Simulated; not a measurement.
# AgBr (Fm-3m) at temperature and pressure

Wanted: expansion, heat capacity and stiffness of AgBr along isobars.

Method: DFT RPBE, scalar-relativistic, plane waves, PAW.

The database entry behind the starting cell differs from later determinations by our own check (about 0.6 % short of the room-temperature cell), so it need not match the best structure at ambient conditions.

## 1. The starting structure

It takes space group Fm-3m (No. 225, cubic). The conventional cell has a = 5.740 Å, b = 5.740 Å, c = 5.740 Å, α = 90.00°, β = 90.00°, γ = 90.00°. Nearest to Ag lie 6 Br at 2.87 Å. Br has 6 Ag at 2.87 Å nearest. Farther neighbours and most contacts between anions are not listed.

## 2. A first coarse run

A cheap single point shows whether the cell is a metal or an insulator and how far it is from rest; that sets the k-mesh and the occupations of what follows.

input.yaml reads:

```yaml
crystal:
  lattice:
    - [0.0, 2.87015, 2.87015]
    - [2.87015, 0.0, 2.87015]
    - [2.87015, 2.87015, 0.0]
  atoms:
    - { symbol: Ag, position: [0.0, 0.0, 0.0] }
    - { symbol: Br, position: [0.5, 0.5, 0.5] }
kpoints:
  mp_grid: { grid: [6, 6, 6] }
hamiltonian:
  xc: rpbe
scf:
  occupations: { method: gaussian, width: 0.1 }
output:
  forces: true
  stress: true
  eigenvalues: true
```

On the command line:

```bash
$ dft run input.yaml --threads 4 --pin off --max-ram 8192MiB --backend cpu --events-out ev --progress --plain --runs-dir out
```

Numbers of over 12 decimals in the logs are rounded to 6 here.

What it wrote:

```text
Engine: dft, aarch64-unknown-linux-gnu
Pseudopotentials: kind: paw
Pseudopotential: Ag, paw, valence charge 19, recommended cutoff 420 eV (normal), Ag.paw
Pseudopotential: Br, paw, valence charge 7, recommended cutoff 420 eV (normal), Br.paw
Functional definition: RPBE
  parameter kappa = 0.804
  parameter beta = 0.066725
  exchange = rpbe_x(kappa = kappa, mu = beta*pi^2/3)
  correlation = pbe_c(beta = beta)
Crystal: 2 atoms, lattice volume = 47.287 Å³
Basis set: ecut = 420 eV, 941 PW (Γ), exchange–correlation on 60×60×60 points (8 copies of the dense FFT grid, shifted against one another)
Bands: 17, of which v1, the nominal top of the filled ones, is band 13 counted from 1 (12 counted from 0)
Symmetry: 48 space group operations
Space group: Fm-3m (ITA 225), of the structure as read, at distance tolerance 3.6e-5 Å
k-points: 16 of 216
Non-local potential: Ag, projectors of the file, l = 0: 3, l = 1: 2, l = 2: 2, l = 3: 1
Non-local potential: Br, projectors of the file, l = 0: 2, l = 1: 2, l = 2: 2
PAW form: soft (Blöchl's): semilocal exchange-correlation on the pseudo side does not see the compensation charge
PAW frozen core: Ag, regenerated for the run's functional, and the local potential with it (the file was generated under x = pbe(κ = 0.804, μ = 0.219515), c = pbe(β = 0.066725))
PAW frozen core: Br, regenerated for the run's functional, and the local potential with it (the file was generated under x = pbe(κ = 0.804, μ = 0.219515), c = pbe(β = 0.066725))
PAW one-centre angular grid: Ag, 590 points (default); XC on 64 Gauss nodes
PAW one-centre angular grid: Br, 110 points (default); XC on 64 Gauss nodes
Initial density: superposition of atomic densities (neutral atoms: chi_scale 0, normalization atom), corrected by the library's trained network
Initial wavefunctions: pseudopotential atomic-orbital guess
Functional: x = rpbe, c = pbe(β = 0.066725)
SCF iter   1: F=—  HF=-10388.607003 eV  |F-HF|=—  |Δ(HF+E_count)|=         —  Δρ=3.81e-3  dr2=6.65e-3  ethr=1.77e-3  ⟨swp⟩=5.6  Hψ=1285  notcnv=0
preconditioner: auto → none  [insulator: Δε(μ)=0.873 eV  Ē_g=10.732 eV  σ=0.100 eV  W_gap=1.00  n_scr=14 (ndim 8)  ℏωp=22.9 eV  f_vac=0.022  D(μ)=0.00/eV (n_scr^D=0)  ε∞_Penn≈5.6]
SCF iter   2: F=—  HF=-10388.607706 eV  |F-HF|=—  |Δ(HF+E_count)|=   7.03e-4  Δρ=1.89e-3  dr2=1.17e-3  ethr=2.56e-5  ⟨swp⟩=3.0  Hψ=603  notcnv=0
SCF iter   3: F=—  HF=-10388.607484 eV  |F-HF|=—  |Δ(HF+E_count)|=   2.22e-4  Δρ=7.07e-4  dr2=1.58e-4  ethr=4.50e-6  ⟨swp⟩=2.6  Hψ=445  notcnv=0
SCF iter   4: F=—  HF=-10388.607517 eV  |F-HF|=—  |Δ(HF+E_count)|=   3.33e-5  Δρ=2.26e-4  dr2=2.10e-5  ethr=6.08e-7  ⟨swp⟩=2.2  Hψ=402  notcnv=0
SCF iter   5: F=—  HF=-10388.607530 eV  |F-HF|=—  |Δ(HF+E_count)|=   1.25e-5  Δρ=2.64e-5  dr2=3.28e-7  ethr=8.06e-8  ⟨swp⟩=2.2  Hψ=382  notcnv=0
SCF iter   6: F=-10388.607530 eV  HF=-10388.607530 eV  |F-HF|=5.49e-9  |Δ(HF+E_count)|=   4.15e-7  Δρ=3.48e-6  dr2=4.34e-9  ethr=3.85e-10  ⟨swp⟩=6.9  Hψ=1339  notcnv=0
SCF 1 converged in 6 iterations: F = -10388.607530 eV  dr2 = 4.34e-9
  greatest PAW one-centre occupation: 0.999 electrons in one spin orbital (limit 2), on the Ag atom at site 0 (counted from 0), in its partial waves of l = 1
SCF converged after 6 iterations
Free energy (F): -10388.607530 eV
Harris-Foulkes:  -10388.607530 eV  (|F-HF|=5.49e-9)
Internal energy: -10388.607530 eV  (E = F + TS)
E sigma→0 (E₀):  -10388.607530 eV
Fermi energy:    8.761169 eV
--- Per-component energies (eV) ---
  E_band       = -357.921612
  E_kinetic    = 662.287475
  E_local      = -3326.091272  (includes V_loc(G=0)·N_el)
  E_nonlocal   = 152.531111
  E_hartree    = 1458.518125
  E_xc         = -448.611887
  E_vxc        = -335.916910  (∫ρ·V_xc dr)
  E_paw        = -6165.752774  (= ΣΔE_a)
  E_vpaw       = -427.771289  (= ΣTr[D̂ρ^β])
  E_aug_tail   = 0.000333  (compensation charges beyond the density's cutoff)
  E_ewald      = -2721.318514
  E_core_change = -0.170128  (= ΣΔE_core)
  E_smearing   = -0.000000  (= −TS)
  E_closure    = -0.000000  (closes the sum)
  Σ components = -10388.607530   (vs F -10388.607530, Δ=0.00e0)
--- Forces (eV/Å), atoms counted from 1 ---
  atom   1  Ag    -0.00000000     0.00000000     0.00000000
  atom   2  Br     0.00000000    -0.00000000     0.00000000
  max |Σ_I F_I| component: 5.92e-31 eV/Å
--- Stress (GPa, compression-positive) ---
        5.139182      -0.000000      -0.000000
        0.000000       5.139182       0.000000
       -0.000000       0.000000       5.139182
  P = ⅓ Tr σ = 5.1392 GPa (51.392 kbar)
--- Band table (eV; the first three rows and the last of 16) ---
  k-point 0: bands = [... 9 lower, 5.5538, 6.3916, 6.3916, 6.3916, 9.1715, 18.3117, 18.3117, 18.3117]
  k-point 1: bands = [... 9 lower, 5.6261, 6.0237, 7.0993, 7.0993, 10.4512, 16.4923, 17.5665, 17.5665]
  k-point 2: bands = [... 9 lower, 5.7765, 6.1066, 7.9562, 7.9562, 11.9734, 15.1004, 15.8876, 15.8876]
  k-point 15: bands = [... 9 lower, 5.9628, 5.9709, 6.0376, 6.7194, 11.4452, 15.7157, 16.6535, 16.7381]
```

Wall time 0.98 s (4 threads of Arm Neoverse V1, shared host); peak memory 0.3 GiB; 1.7 s of CPU time.

Numbers from this step:

| Quantity | Value |
| --- | --- |
| pressure | 5.139 GPa |
| gap on the k-mesh | 0.8446 eV |
| volume per atom | 23.64 Å³ |

The start is under 5.1 GPa at this level and looks like an insulator or semiconductor on this mesh.

## 3. Relaxation

The vibrations must be taken about the equilibrium of this functional, not about the starting cell, so the structure is relaxed.

input.yaml, the sections that differ from step 2:

```yaml
kpoints:
  mp_grid: { grid: [8, 8, 8] }
scf:
  occupations: { method: gaussian, width: 0.02 }
output:
  forces: true
  stress: true
  eigenvalues: true
  write_density: true
  write_potential: true
  elf: true
  volumetric_format: npy
relax:
  adjacent_minimum: "off"
  f_tol: 0.005
  max_steps: 80
  cell: { stress_tol: 0.05 }
# crystal, hamiltonian: as in step 2
```

What it wrote:

```text
[...]
Crystal: 2 atoms, lattice volume = 47.287 Å³
Basis set: ecut = 420 eV, 941 PW (Γ), exchange–correlation on 60×60×60 points (8 copies of the dense FFT grid, shifted against one another)
Bands: 17, of which v1, the nominal top of the filled ones, is band 13 counted from 1 (12 counted from 0)
Symmetry: 48 space group operations
[...]
k-points: 29 of 512
[...]
SCF iter   1: F=—  HF=-10388.608067 eV  |F-HF|=—  |Δ(HF+E_count)|=         —  Δρ=3.79e-3  dr2=6.54e-3  ethr=1.77e-3  ⟨swp⟩=5.2  Hψ=2457  notcnv=0
[...]
SCF iter   6: F=-10388.608598 eV  HF=-10388.608598 eV  |F-HF|=5.48e-9  |Δ(HF+E_count)|=   3.79e-7  Δρ=3.22e-6  dr2=3.78e-9  ethr=3.85e-10  ⟨swp⟩=10.2  Hψ=3777  notcnv=0
SCF 1 converged in 6 iterations: F = -10388.608598 eV  dr2 = 3.78e-9
[...]
relax step   1: F+E_penalty+E_count = -10388.60859818 eV  Δ(F+E_penalty+E_count) = +0.000e0 eV  max|allowed force component| = 4.549e-29 eV/Å  Δτ_max = 0.0000 Å  P = +5.122 GPa  Ω = 47.287 Å³  (6 SCF iters, dr2 threshold 1.00e-7 eV, accepted)
Crystal: 2 atoms, lattice volume = 54.015 Å³
Basis set: ecut = 420 eV, 1067 PW (Γ), exchange–correlation on 60×60×60 points (8 copies of the dense FFT grid, shifted against one another)
[...]
iter 1 solved again at ethr=4.32e-5 eV; its pass at ethr=3.10e-3 eV (dr2=1.12e-2 eV) is discarded
[...]
SCF iter   6: F=-10388.698743 eV  HF=-10388.698743 eV  |F-HF|=6.03e-8  |Δ(HF+E_count)|=   3.90e-6  Δρ=6.29e-6  dr2=1.63e-8  ethr=7.69e-10  ⟨swp⟩=11.9  Hψ=3995  notcnv=0
SCF 2 converged in 6 iterations: F = -10388.698743 eV  dr2 = 1.63e-8
[...]
relax step   2: F+E_penalty+E_count = -10388.69874295 eV  Δ(F+E_penalty+E_count) = -9.014e-2 eV  max|allowed force component| = 3.879e-30 eV/Å  Δτ_max = 0.0000 Å  P = -0.066 GPa  Ω = 54.015 Å³  energy of the carried Pulay correction = -1.461e-3 eV  (6 SCF iters, dr2 threshold 2.00e-7 eV, accepted)
Crystal: 2 atoms, lattice volume = 53.917 Å³
[...]
SCF iter   4: F=-10388.698787 eV  HF=-10388.698787 eV  |F-HF|=1.75e-9  |Δ(HF+E_count)|=   1.08e-8  Δρ=4.18e-6  dr2=5.18e-9  ethr=4.18e-11  ⟨swp⟩=7.9  Hψ=2831  notcnv=0
SCF 3 converged in 4 iterations: F = -10388.698787 eV  dr2 = 5.18e-9
relax step   3: F+E_penalty+E_count = -10388.69878690 eV  Δ(F+E_penalty+E_count) = -4.395e-5 eV  max|allowed force component| = 2.814e-29 eV/Å  Δτ_max = 0.0000 Å  P = -0.016 GPa  Ω = 53.917 Å³  energy of the carried Pulay correction = -1.442e-3 eV  (4 SCF iters, dr2 threshold 1.09e-8 eV, accepted)
[...]
SCF iter   6: F=-10388.699735 eV  HF=-10388.699735 eV  |F-HF|=4.73e-11  |Δ(HF+E_count)|=   1.15e-8  Δρ=1.38e-7  dr2=9.63e-12  ethr=1.00e-12  ⟨swp⟩=7.0  Hψ=2460  notcnv=0
SCF 4 converged in 6 iterations: F = -10388.699735 eV  dr2 = 9.63e-12
relax step   4: F+E_penalty+E_count = -10388.69973549 eV  Δ(F+E_penalty+E_count) = -9.486e-4 eV  max|allowed force component| = 1.722e-29 eV/Å  Δτ_max = 0.0000 Å  P = -0.036 GPa  Ω = 53.917 Å³  stress off target by 3.60e-2 GPa  SCF on the basis re-selected at this cell (its energy is not comparable with the rows above)  (6 SCF iters)
basis re-selected at this cell: Δ(F+E_penalty+E_count) = -9.486e-4 eV, ΔP = -0.020 GPa vs the last step (what re-selecting the basis moved, of the pressure what is left beyond the Pulay correction that the steps carried, after the strain that the cell walked since its last selection, with what the two solves' SCF thresholds leave and, on support functions, any second-order correction that the steps lacked; it is no m [...]
SCF converged after 6 iterations
Free energy (F): -10388.699735 eV
[...]
Internal energy: -10388.699735 eV  (E = F + TS)
E sigma→0 (E₀):  -10388.699735 eV
Fermi energy:    6.732328 eV
[...]
--- Stress (GPa, compression-positive) ---
       -0.035987      -0.000000      -0.000000
       -0.000000      -0.035987       0.000000
       -0.000000       0.000000      -0.035987
  P = ⅓ Tr σ = -0.0360 GPa (-0.360 kbar)
--- Band table (eV; the first three rows and the last of 29) ---
  k-point 0: bands = [... 9 lower, 3.9794, 4.7905, 4.7905, 4.7905, 7.1926, 16.3114, 16.3114, 16.3114]
  k-point 1: bands = [... 9 lower, 4.0093, 4.4549, 5.1415, 5.1415, 7.9154, 15.0585, 15.8801, 15.8801]
  k-point 2: bands = [... 9 lower, 4.0830, 4.3761, 5.6825, 5.6825, 9.1726, 13.5677, 14.6501, 14.6501]
  k-point 28: bands = [... 9 lower, 4.2644, 4.3918, 4.3918, 5.0962, 9.9828, 13.5308, 14.0711, 14.0711]
--- Relaxed structure (3 steps of the walk, 3 accepted, 1 SCFs on fresh bases) ---
  F+E_penalty+E_count = -10388.69973549 eV   max|allowed force component| = 1.722e-29 eV/Å   (the final SCF, on the basis selected at the relaxed cell)
  cell:  # Å, volume = 53.9171 Å³
    - [0, 2.998464, 2.998464]
    - [2.998464, 0, 2.998464]
    - [2.998464, 2.998464, 0]
  atoms:
    - { symbol: Ag, position: [0, 0, 0] }
    - { symbol: Br, position: [0.500000, 0.500000, 0.500000] }
```

Run time: 2.2 s. Hardware: 4 threads; peak memory 0.35 GiB; 7.2 s of CPU time.

Relaxation path:

```csv
step,energy less that of the first step (eV),largest force component (eV/Å),pressure (GPa),volume (Å³)
1,0.0000,0.0000,5.12,47.29
2,-0.0901,0.0000,-0.07,54.01
3,-0.0902,0.0000,-0.02,53.92
4*,-0.0911,0.0000,-0.04,53.92
```

Relaxation steps marked * repeat the geometry before them on a plane-wave basis chosen anew for their cell, so energy and pressure can jump there.

Forces are held to the 48 operations that the run works with; a distortion that breaks them can't arise in this run.

```csv
"conventional cell, symmetrised",before,after,change
a (Å),5.740,5.997,+4.5 %
b (Å),5.740,5.997,+4.5 %
c (Å),5.740,5.997,+4.5 %
volume (Å³/atom),23.64,26.96,+14.0 %
```

Final coordinates:

```
Ag Br
1.0
     0.00000    2.99846    2.99846
     2.99846    0.00000    2.99846
     2.99846    2.99846    0.00000
Ag Br
1 1
Direct
  0.00000 0.00000 0.00000
  0.50000 0.50000 0.50000
```

This step gave:

```yaml
pressure: -0.03599 GPa
gap_on_the_k_mesh: 0.9215 eV
volume_per_atom: 26.96 Å³
```

Electrostatic potential energy in the ac plane of the conventional cell at fractional y = 0.000, with atoms of Ag and Br within 0.2 Å of it. With pseudopotentials it is smooth inside the atoms' cores, unlike the true potential.

Values in eV, 9 rows by 16 columns, each cell a mean:
```
-28 -20  -4   7   9   4 -24 -54 -58 -40  -5   8   9   2 -14 -26
  0   4   8  10  11  10   7   3   1   5   9  11  11   9   6   2
  6   8  10  11  11  10   8   6   5   7   9  11  11  10   9   7
-45 -26   0   9   9   4  -9 -20 -22 -15  -1   8  10   6 -13 -39
-68 -56 -13   7   8  -1 -20 -32 -34 -26  -9   6   8   1 -38 -66
-27 -12   4   9  10   6  -3 -13 -15  -8   3   9  10   8  -3 -22
  8   9  10  11  11  10   9   8   8   9  10  11  11  11   9   8
 -7  -1   6  10  10   9   4  -8 -11  -1   7  10  10   8   2  -5
-32 -24  -7   6   9   2 -33 -63 -66 -51 -10   7   8   0 -18 -30
```
Columns run along a (6.0 Å; values clipped at the 3rd and 97th percentile), rows up along c (6.0 Å), edges of the conventional cell, whose origin can differ from the input's. Atoms in or near the plane, at fractional coordinates: Ag at (0.00, 0.00), Ag at (0.50, 0.50), Br at (0.50, 0.00), Br at (0.00, 0.50).

ELF in the ac plane of the conventional cell at fractional y = 0.000, with atoms of Ag and Br within 0.2 Å of it. It is the smooth field of the valence electrons, not physical close to the nuclei.

Values, 9 rows by 16 columns, each cell a mean:
```
0.64 0.52 0.30 0.12 0.32 0.76 0.79 0.46 0.36 0.67 0.83 0.55 0.13 0.20 0.43 0.61
0.22 0.17 0.11 0.06 0.14 0.41 0.61 0.70 0.71 0.66 0.52 0.24 0.06 0.08 0.15 0.21
0.54 0.49 0.36 0.16 0.05 0.08 0.12 0.16 0.17 0.14 0.10 0.05 0.09 0.27 0.44 0.53
0.57 0.76 0.80 0.50 0.12 0.17 0.36 0.51 0.55 0.44 0.25 0.11 0.28 0.72 0.83 0.65
0.06 0.47 0.84 0.59 0.14 0.24 0.51 0.70 0.76 0.60 0.36 0.14 0.35 0.80 0.72 0.16
0.75 0.82 0.76 0.42 0.10 0.14 0.29 0.41 0.44 0.35 0.20 0.09 0.24 0.64 0.81 0.77
0.36 0.32 0.22 0.09 0.05 0.09 0.16 0.21 0.22 0.19 0.13 0.06 0.06 0.17 0.28 0.35
0.32 0.26 0.15 0.08 0.18 0.54 0.75 0.80 0.80 0.78 0.66 0.34 0.09 0.11 0.20 0.30
0.72 0.58 0.34 0.13 0.34 0.79 0.76 0.28 0.17 0.54 0.84 0.58 0.14 0.23 0.48 0.67
```
Columns run along a (6.0 Å), rows up along c (6.0 Å), edges of the conventional cell, whose origin can differ from the input's. Atoms in or near the plane, at fractional coordinates: Ag at (0.00, 0.00), Ag at (0.50, 0.50), Br at (0.50, 0.00), Br at (0.00, 0.50).

Valence density in the ac plane of the conventional cell at fractional y = 0.000, with atoms of Ag and Br within 0.2 Å of it. It is the smooth field of the valence electrons, not physical close to the nuclei.

Values in e/Å³, 9 rows by 16 columns, each cell a mean:
```
11  5  1  0  0  0  1  1  1  1  1  0  0  0  3  9
 1  0  0  0  0  0  0  0  1  0  0  0  0  0  0  1
 0  0  0  0  0  0  0  0  0  0  0  0  0  0  0  0
 1  1  1  0  0  0  2  5  7  3  1  0  0  0  1  1
 0  1  1  0  0  1  4 14 17  8  2  0  0  1  1  1
 1  1  0  0  0  0  1  3  4  2  0  0  0  0  1  1
 0  0  0  0  0  0  0  0  0  0  0  0  0  0  0  0
 2  1  0  0  0  0  0  1  1  1  0  0  0  0  0  1
15  7  1  0  0  1  1  1  1  1  1  0  0  1  4 12
```
Columns run along a (6.0 Å), rows up along c (6.0 Å), edges of the conventional cell, whose origin can differ from the input's. Atoms in or near the plane, at fractional coordinates: Ag at (0.00, 0.00), Ag at (0.50, 0.50), Br at (0.50, 0.00), Br at (0.00, 0.50).

The relaxation ends with a pressure of -0.04 GPa.

## 4. A second relaxation

The relaxation is run once more from where the first one ended, as the script does after a large change of volume or of the gap, with mesh and occupations reviewed.

input.yaml, the sections that differ from step 3:

```yaml
crystal:
  lattice:
    - [0.0, 2.9984644524, 2.9984644524]
    - [2.9984644524, 0.0, 2.9984644524]
    - [2.9984644524, 2.9984644524, 0.0]
  atoms:
    - { symbol: Ag, position: [0.0, 0.0, 0.0] }
    - { symbol: Br, position: [0.5, 0.5, 0.5] }
output:
  forces: true
  stress: true
  eigenvalues: true
# kpoints, hamiltonian, scf, relax: as in step 3
```

What it wrote:

```text
[...]
Crystal: 2 atoms, lattice volume = 53.917 Å³
Basis set: ecut = 420 eV, 1067 PW (Γ), exchange–correlation on 60×60×60 points (8 copies of the dense FFT grid, shifted against one another)
Bands: 17, of which v1, the nominal top of the filled ones, is band 13 counted from 1 (12 counted from 0)
Symmetry: 48 space group operations
[...]
k-points: 29 of 512
[...]
k-point 28: bands = [... 9 lower, 4.2644, 4.3918, 4.3918, 5.0962, 9.9828, 13.5308, 14.0711, 14.0711]
--- Relaxed structure (1 steps of the walk, 1 accepted, 1 SCFs on fresh bases) ---
[...]
cell:  # Å, volume = 53.9171 Å³
    - [0.0, 2.9984644524, 2.9984644524]
    - [2.9984644524, 0.0, 2.9984644524]
    - [2.9984644524, 2.9984644524, 0.0]
  atoms:
    - { symbol: Ag, position: [0.0, 0.0, 0.0] }
    - { symbol: Br, position: [0.5, 0.5, 0.5] }
[key lines of the parts left out:]
SCF converged after 4 iterations
Free energy (F): -10388.699735 eV
Fermi energy:    6.732322 eV
P = ⅓ Tr σ = -0.0360 GPa (-0.360 kbar)
```

Elapsed: 1.2 s, on 4 threads; peak memory 0.34 GiB; 3.7 s of CPU time.

Little changed from the start: no atom moved by 0.005 Å and no cell edge by 0.1 %.

Numbers from this step:

```
pressure : -0.03598 GPa
```

## 5. Tight relaxation

The thresholds are tightened for a last relaxation ahead of the phonons, and where mesh or smearing change with them the cell follows.

input.yaml, the sections that differ from step 4:

```yaml
scf:
  occupations: { method: fixed }
relax:
  adjacent_minimum: "off"
  f_tol: 0.001
  max_steps: 60
  cell: { stress_tol: 0.01 }
# crystal, kpoints, hamiltonian, output: as in step 4
```

What it wrote:

```text
[...]
Crystal: 2 atoms, lattice volume = 53.917 Å³
Basis set: ecut = 420 eV, 1067 PW (Γ), exchange–correlation on 60×60×60 points (8 copies of the dense FFT grid, shifted against one another)
Bands: 17, of which v1, the nominal top of the filled ones, is band 13 counted from 1 (12 counted from 0)
Symmetry: 48 space group operations
[...]
k-points: 29 of 512
[...]
k-point 28: bands = [... 9 lower, 4.2767, 4.4037, 4.4037, 5.1086, 9.9985, 13.5455, 14.0858, 14.0858]
--- Relaxed structure (2 steps of the walk, 2 accepted, 1 SCFs on fresh bases) ---
[...]
cell:  # Å, volume = 53.8634 Å³
    - [0.0, 2.997467, 2.997467]
    - [2.997467, 0.0, 2.997467]
    - [2.997467, 2.997467, 0.0]
  atoms:
    - { symbol: Ag, position: [0, 0, 0] }
    - { symbol: Br, position: [0.5, 0.5, 0.5] }
[key lines of the parts left out:]
SCF converged after 6 iterations
Free energy (F): -10388.699747 eV
Fermi energy:    6.285654 eV
P = ⅓ Tr σ = -0.0086 GPa (-0.086 kbar)
```

Wall time 1.6 s (4 threads); peak memory 0.34 GiB; 5.1 s of CPU time.

Little changed from the start: no atom moved by 0.005 Å and no cell edge by 0.1 %.

This step gave:

* pressure: -0.008618 GPa
* gap on the k-mesh: 0.9207 eV
* volume per atom: 26.93 Å³

The residual pressure is -0.0086 GPa, small enough for phonons.

## 6. A faulty attempt

This input was changed on purpose, to see how the program answers.

input.yaml reads:

```yaml
crystal:
  lattice:
    - [0.0, 2.9974673751, 2.9974673751]
    - [2.9974673751, 0.0, 2.9974673751]
    - [2.9974673751, 2.9974673751, 0.0]
  atoms:
    - { symbol: Ag, position: [0.0, 0.0, 0.0] }
    - { symbol: Br, position: [0.5, 0.5, 0.5] }
kpoints:
  mp_grid: { grid: [8, 8, 8] }
hamiltonian:
  xc: rpbe
scf:
  occupations: { method: fixed }
  max_iter: 80
output:
  eigenvalues: true
phonons:
  method: dfpt
  thermal_expansion: {}
```

What it wrote:

```text
Error: invalid value for `phonons.thermal_expansion`: set with method: dfpt but no qmesh, whose force constants give each cell's vibrations; set qmesh ([6, 6, 6], say) or remove thermal_expansion
```

Run time: 0.02 s. Hardware: 4 threads; peak memory 0.031 GiB.

The input was rejected at the start.

The program's message: “Error: invalid value for `phonons.thermal_expansion`: set with method: dfpt but no qmesh, whose force constants give each cell's vibrations; set qmesh ([6, 6, 6], say) or remove thermal_expansion”

The fault put into the input: thermal expansion with neither a supercell nor a q mesh.

(Part 1 of 3 ends here.)

[Logs are printed without paths, hosts, clocks, repeated set-up lines and the standing remarks that a program may print on its own settings, such as how far it seeks lower states.]

[Hosts, paths, dates, database ids (printed as entryN), source tags and the programs' standing remarks are cut or masked in the printed files.]

[A step with changed settings may run another functional than the one named; its input shows which.]
